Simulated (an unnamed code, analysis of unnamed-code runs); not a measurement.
# V_S (site 1) in SrAl2S4 (Cccm), charge +2

Aim: the structure, spin and electronic states of V_S (site 1) in SrAl2S4 (Cccm) with charge +2. The model is a cell of 56 host atoms with 1 S taken out.

Main program and level: unnamed code; plane-wave PAW DFT, PBEsol; relaxation and single points of a defect supercell at fixed charge in a uniform background.

### Step 1. The structure

The cell holds 55 atoms: 8 Sr, 16 Al and 31 S. Cell: a = 14.695 Å, b = 11.978 Å, c = 11.937 Å, α = 75.8°, β = 52.2°, γ = 52.0°. It derives from SrAl2S4 (space group Cccm). Nearest the centre at fractional (0.324, 0.676, 0.591): Al13 at 2.25 Å, Al10 at 2.29 Å, Sr6 at 3.07 Å, Sr2 at 3.07 Å, S29 at 3.27 Å, S28 at 3.42 Å, S30 at 3.63 Å, Al12 at 3.71 Å. The cell carries charge +2.

The host's dielectric constants go in as inputs: (5.15, 4.65, 4.64) for the electrons alone, (9.32, 8.46, 7.92) with the ions, from a response run on this crystal (DFPT, PBEsol) at that run's own cell.

The cell's shortest repeat is 11.8 Å.

### Step 2. Relaxation, PBEsol

Each atom starts 0.05 Å or so off its site in a random direction: a symmetric start keeps its symmetry, and would miss off-centre moves and Jahn–Teller distortions. Forces are taken at the zone centre alone. The cell holds 2 electrons fewer than the neutral one, with a uniform background that keeps it neutral on the whole.

Contents of qp2.relax_smeared/input.yaml:

```yaml
crystal:
  lattice:
    - [0.0, 10.36681709, 10.41477452]
    - [5.91708563, 0.0, 10.41477452]
    - [5.91708563, 10.36681709, 0.0]
  atoms:
    - { symbol: Sr, position: [0.375, 0.875, 0.125] }
    - { symbol: Sr, position: [0.375, 0.875, 0.625] }
    - { symbol: Sr, position: [0.875, 0.375, 0.125] }
    - { symbol: Sr, position: [0.875, 0.375, 0.625] }
    - { symbol: Sr, position: [0.125, 0.625, 0.375] }
    - { symbol: Sr, position: [0.125, 0.625, 0.875] }
    - { symbol: Sr, position: [0.625, 0.125, 0.375] }
    - { symbol: Sr, position: [0.625, 0.125, 0.875] }
    - { symbol: Al, position: [0.11860939, 0.88139061, 0.11981368] }
    - { symbol: Al, position: [0.11860939, 0.88139061, 0.61981368] }
    - { symbol: Al, position: [0.61860939, 0.38139061, 0.11981368] }
    - { symbol: Al, position: [0.61860939, 0.38139061, 0.61981368] }
    - { symbol: Al, position: [0.38139061, 0.61860939, 0.38018632] }
    - { symbol: Al, position: [0.38139061, 0.61860939, 0.88018632] }
    - { symbol: Al, position: [0.88139061, 0.11860939, 0.38018632] }
    - { symbol: Al, position: [0.88139061, 0.11860939, 0.88018632] }
    - { symbol: Al, position: [0.36981368, 0.13018632, 0.36860939] }
    - { symbol: Al, position: [0.36981368, 0.13018632, 0.86860939] }
    - { symbol: Al, position: [0.86981368, 0.63018632, 0.36860939] }
    - { symbol: Al, position: [0.86981368, 0.63018632, 0.86860939] }
    - { symbol: Al, position: [0.13018632, 0.36981368, 0.13139061] }
    - { symbol: Al, position: [0.13018632, 0.36981368, 0.63139061] }
    - { symbol: Al, position: [0.63018632, 0.86981368, 0.13139061] }
    - { symbol: Al, position: [0.63018632, 0.86981368, 0.63139061] }
    - { symbol: S, position: [0.32363615, 0.67636385, 0.09106717] }
    - { symbol: S, position: [0.32363615, 0.67636385, 0.59106717] }
    - { symbol: S, position: [0.82363615, 0.17636385, 0.09106717] }
    - { symbol: S, position: [0.82363615, 0.17636385, 0.59106717] }
    - { symbol: S, position: [0.17636385, 0.82363615, 0.40893283] }
    - { symbol: S, position: [0.17636385, 0.82363615, 0.90893283] }
    - { symbol: S, position: [0.67636385, 0.32363615, 0.40893283] }
    - { symbol: S, position: [0.67636385, 0.32363615, 0.90893283] }
    - { symbol: S, position: [0.34106717, 0.15893283, 0.07363615] }
    - { symbol: S, position: [0.34106717, 0.15893283, 0.57363615] }
    - { symbol: S, position: [0.84106717, 0.65893283, 0.07363615] }
    - { symbol: S, position: [0.84106717, 0.65893283, 0.57363615] }
    - { symbol: S, position: [0.15893283, 0.34106717, 0.42636385] }
    - { symbol: S, position: [0.15893283, 0.34106717, 0.92636385] }
    - { symbol: S, position: [0.65893283, 0.84106717, 0.42636385] }
    - { symbol: S, position: [0.65893283, 0.84106717, 0.92636385] }
    - { symbol: S, position: [0.41743096, 0.91743096, 0.33256904] }
    - { symbol: S, position: [0.41743096, 0.91743096, 0.83256904] }
    - { symbol: S, position: [0.91743096, 0.41743096, 0.33256904] }
    - { symbol: S, position: [0.91743096, 0.41743096, 0.83256904] }
    - { symbol: S, position: [0.08256904, 0.08256904, 0.16743096] }
    - { symbol: S, position: [0.08256904, 0.08256904, 0.66743096] }
    - { symbol: S, position: [0.58256904, 0.58256904, 0.16743096] }
    - { symbol: S, position: [0.58256904, 0.58256904, 0.66743096] }
    - { symbol: S, position: [0.08256904, 0.58256904, 0.16743096] }
    - { symbol: S, position: [0.08256904, 0.58256904, 0.66743096] }
    - { symbol: S, position: [0.58256904, 0.08256904, 0.16743096] }
    - { symbol: S, position: [0.58256904, 0.08256904, 0.66743096] }
    - { symbol: S, position: [0.41743096, 0.41743096, 0.33256904] }
    - { symbol: S, position: [0.41743096, 0.41743096, 0.83256904] }
    - { symbol: S, position: [0.91743096, 0.91743096, 0.33256904] }
    - { symbol: S, position: [0.91743096, 0.91743096, 0.83256904] }
  supercell: [1, 1, 1]
  defects: [{ vacancy: 25 }]
total_charge: 2
basis:
  ecutwfc: 420
  xc_grid: 2
hamiltonian:
  xc: pbesol
kpoints:
  mp_grid: { grid: [1, 1, 1] }
scf:
  occupations: { method: fermi_dirac, width: 0.01 }
  max_iter: 60
output:
  forces: true
  charged_corrections: { epsilon: [5.15, 4.65, 4.64], static_epsilon: [9.32, 8.46, 7.92] }
relax:
  f_tol: 0.01
  max_steps: 80
  random_displacement: { amplitude: 0.05, seed: 2542 }
checkpoint:
  write: "../qp2.relax_smeared.run"
  compress: false
  write_wavefunctions: true
  write_every: 100000
```

Started as:

```bash
> dft run input.yaml --threads 4 --pin off --max-ram 7536MiB --backend cpu --events-out ev --progress --plain --runs-dir out
```

Numbers of over 12 decimals in the logs are rounded to 6 here.

Log:

```text
[... repeated set-up lines and file paths are left out, and long positions are rounded to six places ...]
Engine: dft, aarch64-unknown-linux-gnu
Pseudopotentials: kind: paw
Pseudopotential: Sr, paw, valence charge 10, recommended cutoff 420 eV (normal), Sr.paw
Pseudopotential: Al, paw, valence charge 3, recommended cutoff 420 eV (normal), Al.paw
Pseudopotential: S, paw, valence charge 6, recommended cutoff 420 eV (normal), S.paw
Functional definition: PBEsol
  exchange = pbesol_x
  correlation = pbesol_c
Crystal: 55 atoms, lattice volume = 1277.713 Å³
Basis set: ecut = 420 eV, 24919 PW (Γ), exchange–correlation on 200×162×160 points (8 copies of the dense FFT grid, shifted against one another)
Bands: 211, of which v1, the nominal top of the filled ones, is band 156 counted from 1 (155 counted from 0)
Symmetry: 1 space group operations
k-points: 1
Non-local potential: Sr, projectors of the file, l = 0: 3, l = 1: 2, l = 2: 2
Non-local potential: Al, projectors of the file, l = 0: 2, l = 1: 2, l = 2: 1
Non-local potential: S, projectors of the file, l = 0: 2, l = 1: 2, l = 2: 2
PAW form: soft (Blöchl's): semilocal exchange-correlation on the pseudo side does not see the compensation charge
PAW frozen core: Sr, regenerated for the run's functional, and the local potential with it (the file was generated under x = pbe(κ = 0.804, μ = 0.219515), c = pbe(β = 0.066725))
PAW frozen core: Al, regenerated for the run's functional, and the local potential with it (the file was generated under x = pbe(κ = 0.804, μ = 0.219515), c = pbe(β = 0.066725))
PAW frozen core: S, regenerated for the run's functional, and the local potential with it (the file was generated under x = pbe(κ = 0.804, μ = 0.219515), c = pbe(β = 0.066725))
PAW one-centre angular grid: Sr, 110 points (default); XC on 64 Gauss nodes
PAW one-centre angular grid: Al, 110 points (default); XC on 64 Gauss nodes
PAW one-centre angular grid: S, 110 points (default); XC on 64 Gauss nodes
Initial density: superposition of atomic densities (neutral atoms scaled as one to the charged cell's electrons: chi_scale 0, normalization atom), corrected by the library's trained network
Initial wavefunctions: pseudopotential atomic-orbital guess
Functional: x = pbesol(κ = 0.804, μ = 0.123457), c = pbesol(β = 0.046)
SCF iter   1: F=—  HF=-63852.031005 eV  |F-HF|=—  |Δ(HF+E_count)|=         —  Δρ=7.90e-3  dr2=5.24e0  ethr=1.77e-3  ⟨swp⟩=9.0  Hψ=1112  notcnv=0  defer=37
preconditioner: auto → Resta (q_TF=auto, 2.157 Å⁻¹)  ε∞=3.5  [insulator: Δε(μ)=1.583 eV  Ē_g=11.348 eV  σ=0.010 eV  W_gap=1.00  n_scr=192 (ndim 8)  ℏωp=17.9 eV  f_vac=0.036  D(μ)=0.00/eV (n_scr^D=0)  ε∞_Penn≈3.5]
SCF iter   2: F=—  HF=-63850.719997 eV  |F-HF|=—  |Δ(HF+E_count)|=    1.31e0  Δρ=4.63e-3  dr2=1.24e0  ethr=1.68e-3  ⟨swp⟩=3.0  Hψ=257  notcnv=0  defer=47
SCF iter   3: F=—  HF=-63850.569940 eV  |F-HF|=—  |Δ(HF+E_count)|=   1.50e-1  Δρ=8.89e-3  dr2=6.41e0  ethr=3.98e-4  ⟨swp⟩=4.0  Hψ=330  notcnv=0  defer=48  recentre
SCF iter   4: F=—  HF=-63850.546746 eV  |F-HF|=—  |Δ(HF+E_count)|=   2.32e-2  Δρ=3.22e-3  dr2=8.11e-1  ethr=3.98e-4  ⟨swp⟩=3.0  Hψ=255  notcnv=0  defer=48
SCF iter   5: F=—  HF=-63850.438827 eV  |F-HF|=—  |Δ(HF+E_count)|=   1.08e-1  Δρ=2.16e-3  dr2=3.95e-1  ethr=2.60e-4  ⟨swp⟩=3.0  Hψ=170  notcnv=0  defer=48
SCF iter   6: F=—  HF=-63850.388223 eV  |F-HF|=—  |Δ(HF+E_count)|=   5.06e-2  Δρ=1.43e-3  dr2=1.65e-1  ethr=1.27e-4  ⟨swp⟩=3.0  Hψ=173  notcnv=0  defer=48
SCF iter   7: F=—  HF=-63850.371767 eV  |F-HF|=—  |Δ(HF+E_count)|=   1.65e-2  Δρ=7.81e-4  dr2=5.66e-2  ethr=5.29e-5  ⟨swp⟩=3.0  Hψ=249  notcnv=0  defer=48
SCF iter   8: F=—  HF=-63850.369340 eV  |F-HF|=—  |Δ(HF+E_count)|=   2.43e-3  Δρ=9.22e-4  dr2=7.05e-2  ethr=1.81e-5  ⟨swp⟩=3.0  Hψ=175  notcnv=0  defer=48
SCF iter   9: F=—  HF=-63850.367274 eV  |F-HF|=—  |Δ(HF+E_count)|=   2.07e-3  Δρ=1.63e-4  dr2=1.74e-3  ethr=1.81e-5  ⟨swp⟩=1.0  Hψ=163  notcnv=0  defer=48
SCF iter  10: F=—  HF=-63850.368546 eV  |F-HF|=—  |Δ(HF+E_count)|=   1.27e-3  Δρ=2.26e-4  dr2=4.18e-3  ethr=5.59e-7  ⟨swp⟩=2.0  Hψ=213  notcnv=0  defer=48
SCF iter  11: F=—  HF=-63850.368427 eV  |F-HF|=—  |Δ(HF+E_count)|=   1.18e-4  Δρ=1.63e-4  dr2=2.23e-3  ethr=5.59e-7  ⟨swp⟩=1.0  Hψ=163  notcnv=0  defer=48
SCF iter  12: F=—  HF=-63850.368321 eV  |F-HF|=—  |Δ(HF+E_count)|=   1.07e-4  Δρ=5.48e-5  dr2=2.62e-4  ethr=5.59e-7  ⟨swp⟩=1.0  Hψ=163  notcnv=0  defer=48
SCF iter  13: F=—  HF=-63850.368309 eV  |F-HF|=—  |Δ(HF+E_count)|=   1.19e-5  Δρ=1.88e-5  dr2=3.00e-5  ethr=8.40e-8  ⟨swp⟩=1.0  Hψ=163  notcnv=0  defer=48
SCF iter  14: F=-63850.368307 eV  HF=-63850.368307 eV  |F-HF|=4.15e-9  |Δ(HF+E_count)|=   1.36e-6  Δρ=1.18e-6  dr2=3.01e-8  ethr=8.01e-10  ⟨swp⟩=3.0  Hψ=632  notcnv=0
SCF 1 converged in 14 iterations: F = -63850.368307 eV  dr2 = 3.01e-8
  greatest PAW one-centre occupation: 0.986 electrons in one spin orbital (limit 2), on the Sr atom at site 5 (counted from 0), in its partial waves of l = 0
relax step   1: F+E_penalty+E_count = -63850.36830726 eV  Δ(F+E_penalty+E_count) = +0.000e0 eV  max|allowed force component| = 1.560e0 eV/Å  Δτ_max = 0.0000 Å  (14 SCF iters, dr2 threshold 2.50e-6 eV, accepted)
[... the SCF cycles and remarks between the steps are left out from here to the last step ...]
relax step   2: F+E_penalty+E_count = -63851.77228136 eV  Δ(F+E_penalty+E_count) = -1.404e0 eV  max|allowed force component| = 1.218e0 eV/Å  Δτ_max = 0.1924 Å  (7 SCF iters, dr2 threshold 1.00e-4 eV, accepted)
relax step   3: F+E_penalty+E_count = -63852.30234248 eV  Δ(F+E_penalty+E_count) = -5.301e-1 eV  max|allowed force component| = 7.276e-1 eV/Å  Δτ_max = 0.1949 Å  (6 SCF iters, dr2 threshold 9.28e-5 eV, accepted)
relax step   4: F+E_penalty+E_count = -63852.51138534 eV  Δ(F+E_penalty+E_count) = -2.090e-1 eV  max|allowed force component| = 5.590e-1 eV/Å  Δτ_max = 0.1949 Å  (6 SCF iters, dr2 threshold 1.00e-4 eV, accepted)
relax step   5: F+E_penalty+E_count = -63852.67368637 eV  Δ(F+E_penalty+E_count) = -1.623e-1 eV  max|allowed force component| = 5.283e-1 eV/Å  Δτ_max = 0.1947 Å  (5 SCF iters, dr2 threshold 1.00e-4 eV, accepted)
relax step   6: F+E_penalty+E_count = -63852.83009236 eV  Δ(F+E_penalty+E_count) = -1.564e-1 eV  max|allowed force component| = 4.194e-1 eV/Å  Δτ_max = 0.1950 Å  (5 SCF iters, dr2 threshold 1.00e-4 eV, accepted)
relax step   7: F+E_penalty+E_count = -63852.91569995 eV  Δ(F+E_penalty+E_count) = -8.561e-2 eV  max|allowed force component| = 1.515e-1 eV/Å  Δτ_max = 0.1940 Å  (5 SCF iters, dr2 threshold 1.00e-4 eV, accepted)
relax step   8: F+E_penalty+E_count = -63852.91907995 eV  Δ(F+E_penalty+E_count) = -3.380e-3 eV  max|allowed force component| = 1.145e-1 eV/Å  Δτ_max = 0.0564 Å  (6 SCF iters, dr2 threshold 3.00e-6 eV, accepted)
relax step   9: F+E_penalty+E_count = -63852.92961643 eV  Δ(F+E_penalty+E_count) = -1.054e-2 eV  max|allowed force component| = 4.150e-2 eV/Å  Δτ_max = 0.0259 Å  (5 SCF iters, dr2 threshold 1.71e-6 eV, accepted)
relax step  10: F+E_penalty+E_count = -63852.93000276 eV  Δ(F+E_penalty+E_count) = -3.863e-4 eV  max|allowed force component| = 3.525e-2 eV/Å  Δτ_max = 0.0084 Å  (5 SCF iters, dr2 threshold 2.26e-7 eV, accepted)
relax step  11: F+E_penalty+E_count = -63852.93017491 eV  Δ(F+E_penalty+E_count) = -1.721e-4 eV  max|allowed force component| = 5.483e-3 eV/Å  Δτ_max = 0.0041 Å  (5 SCF iters, dr2 threshold 1.63e-7 eV, accepted)
iter 1 solved again at ethr=1.25e-11 eV; its pass at ethr=3.10e-3 eV (dr2=3.90e-8 eV) is discarded
SCF iter   1: F=—  HF=-63852.930186 eV  |F-HF|=—  |Δ(HF+E_count)|=         —  Δρ=1.21e-6  dr2=3.88e-8  ethr=1.25e-11  ⟨swp⟩=1.0  Hψ=587  notcnv=0  defer=49
SCF iter   2: F=-63852.930175 eV  HF=-63852.930175 eV  |F-HF|=2.74e-8  |Δ(HF+E_count)|=   1.11e-5  Δρ=7.07e-7  dr2=1.45e-8  ethr=1.24e-11  ⟨swp⟩=4.0  Hψ=567  notcnv=0
SCF 12 converged in 2 iterations: F = -63852.930175 eV  dr2 = 1.45e-8
relax step  12: F+E_penalty+E_count = -63852.93017492 eV  Δ(F+E_penalty+E_count) = -1.032e-8 eV  max|allowed force component| = 5.481e-3 eV/Å  Δτ_max = 0.0000 Å  (2 SCF iters, accepted)
NSCF: frozen V_eff on 1 k-points
the band table was solved once a step of the walk had ended and its energy, with any forces and stress, was formed, with the checks that follow a solve (1085 applications of the Hamiltonian). They found nothing against the state; [...]
SCF converged after 2 iterations
Free energy (F): -63852.930175 eV
Harris-Foulkes:  -63852.930175 eV  (|F-HF|=2.74e-8)
Internal energy: -63852.930175 eV  (E = F + TS)
E sigma→0 (E₀):  -63852.930175 eV
Fermi energy:    5.681855 eV
--- Per-component energies (eV) ---
  E_band       = -1029.371064
  E_kinetic    = 5654.102887
  E_local      = -10662.416604  (includes V_loc(G=0)·N_el)
  E_nonlocal   = 2670.366780
  E_hartree    = 3163.407493
  E_xc         = -4986.999684
  E_vxc        = -4471.789902  (∫ρ·V_xc dr)
  E_paw        = -46542.344417  (= ΣΔE_a)
  E_vpaw       = -546.451005  (= ΣTr[D̂ρ^β])
  E_aug_tail   = -0.000002  (compensation charges beyond the density's cutoff)
  E_ewald      = -13152.348059
  E_core_change = 3.301432  (= ΣΔE_core)
  E_smearing   = -0.000000  (= −TS)
  E_closure    = 0.000000  (closes the sum)
  E_deformation_potential = 24.214091  (in the stress; not in F)
  Σ components = -63852.930175   (vs F -63852.930175, Δ=0.00e0)
--- Forces (eV/Å), atoms counted from 1 ---
  atom   1  Sr     0.00049343    -0.00081213    -0.00162186
  atom   2  Sr     0.00040046    -0.00025611    -0.00259792
  [... 3 atoms left out ...]
  atom   6  Sr     0.00043881    -0.00090216     0.00269945
  [... 3 atoms left out ...]
  atom  10  Al     0.00402491    -0.00083643     0.00015857
  [... 1 atom left out ...]
  atom  12  Al    -0.00050322     0.00374428     0.00000568
  atom  13  Al     0.00201240    -0.00137184    -0.00026128
  [... 14 atoms left out ...]
  atom  28  S     -0.00317106    -0.00218982    -0.00011538
  atom  29  S      0.00130158     0.00245731    -0.00016072
  atom  30  S     -0.00091932    -0.00449504     0.00036073
  [... 14 atoms left out ...]
  atom  45  S      0.00198639     0.00063340     0.00035831
  [... 9 atoms left out ...]
  atom  55  S      0.00185828     0.00106750    -0.00100671
  max |Σ_I F_I| component: 2.74e-5 eV/Å
--- Charged-cell corrections in eV (Makov–Payne, q = +2.000 e, ε = [9.320, 8.460, 7.920]) ---
  F (periodic)     = -63852.930175  (uncorrected; the corrections below are reported, never added to it)
  E_corr1          = +0.892876  (monopole, q²α_M/2ε̄L, of the cell on which ε is isotropic)
  F Makov-Payne    = -63852.037299  (F + E_corr1; no measured alignment; for a localised charge, not one spread in a band: unchecked)
  no potential alignment in this run, which stands beside a crystal: run the host's input off dft write-host-input, and read the two finished runs by dft place-levels (neither reads a slab, a wire or a sheet, whose cell leaves a vacuum)
--- Band table (eV) ---
  k-point 0: bands = ["-29.3429", "-29.3426", "-29.0947", "-29.0945", [... 203 left out ...] "10.4795", "10.5093", "10.5396", "10.5916"]
--- Relaxed structure (12 steps of the walk, 12 accepted, 0 SCFs on fresh bases) ---
  F+E_penalty+E_count = -63852.93017492 eV   max|allowed force component| = 5.481e-3 eV/Å
  atoms:
    - { symbol: Sr, position: [0.378709, 0.880385, 0.116926] }
    - { symbol: Sr, position: [0.372094, 0.888544, 0.632042] }
    [... 3 atoms left out ...]
    - { symbol: Sr, position: [0.111647, 0.628081, 0.892494] }
    [... 3 atoms left out ...]
    - { symbol: Al, position: [0.021687, 0.978508, 0.617059] }
    [... 1 atom left out ...]
    - { symbol: Al, position: [0.621803, 0.378385, 0.622908] }
    - { symbol: Al, position: [0.381247, 0.618940, 0.340586] }
    [... 14 atoms left out ...]
    - { symbol: S, position: [0.173391, 0.826799, 0.407201] }
    - { symbol: S, position: [0.185958, 0.814221, 0.898758] }
    - { symbol: S, position: [0.682191, 0.317989, 0.413078] }
    [... 14 atoms left out ...]
    - { symbol: S, position: [0.077007, 0.087412, 0.666296] }
    [... 9 atoms left out ...]
    - { symbol: S, position: [0.912768, 0.923187, 0.830514] }
```

The job ended after 56 s (4 threads of Arm Neoverse V2, shared host; peak memory 1.3 GiB).

The steps of the relaxation:

```
step  energy less that of the first step (eV)  largest force component (eV/Å)
   1                                   0.0000                          1.5600
   2                                  -1.4040                          1.2183
   3                                  -1.9340                          0.7276
   4                                  -2.1431                          0.5590
   5                                  -2.3054                          0.5283
   6                                  -2.4618                          0.4194
   7                                  -2.5474                          0.1515
   8                                  -2.5508                          0.1145
   9                                  -2.5613                          0.0415
  10                                  -2.5617                          0.0353
  11                                  -2.5619                          0.0055
  12                                  -2.5619                          0.0055
```

The atoms that moved most (Å, from the sites as typed, ahead of the random displacement, the mean shift of all atoms taken out):

```
atom      dx      dy      dz  length
Al10   0.550  -1.035   0.000   1.172
Al13  -0.241  -0.413   0.000   0.479
 S27  -0.151   0.100   0.000   0.181
 Sr2   0.113   0.041   0.109   0.162
 Sr6   0.113   0.042  -0.109   0.162
 Sr4   0.097   0.051   0.076   0.133
 Sr8   0.097   0.050  -0.076   0.133
 S29  -0.125  -0.007   0.000   0.125
```

The largest force component ends at 0.0055 eV/Å, within the tolerance of 0.01 eV/Å. The energy fell by 2.56 eV, counted from the randomly displaced start.

Neighbours of the ideal centre at the end:

```
atom  distance (Å)
Al13         2.705
 S29         3.171
 Sr6         3.233
 Sr2         3.236
Al10         3.457
 S28         3.469
 S30         3.685
Al12         3.766
 S55         3.789
 S45         3.791
```

(Part 1 of 2 ends here.)

[Logs are printed without paths, hosts, clocks, repeated set-up lines and the standing remarks that a program may print on its own settings, such as how far it seeks lower states.]

[Hosts, paths, dates, database ids (printed as entryN), source tags and the programs' standing remarks are cut or masked in the printed files.]

[A defect's name tells the site on which it was built; relaxed atoms can leave that site.]

[For some hosts the program warned that the k-mesh of the response run may be too coarse for force constants and the static dielectric constant; such warnings are not shown here.]
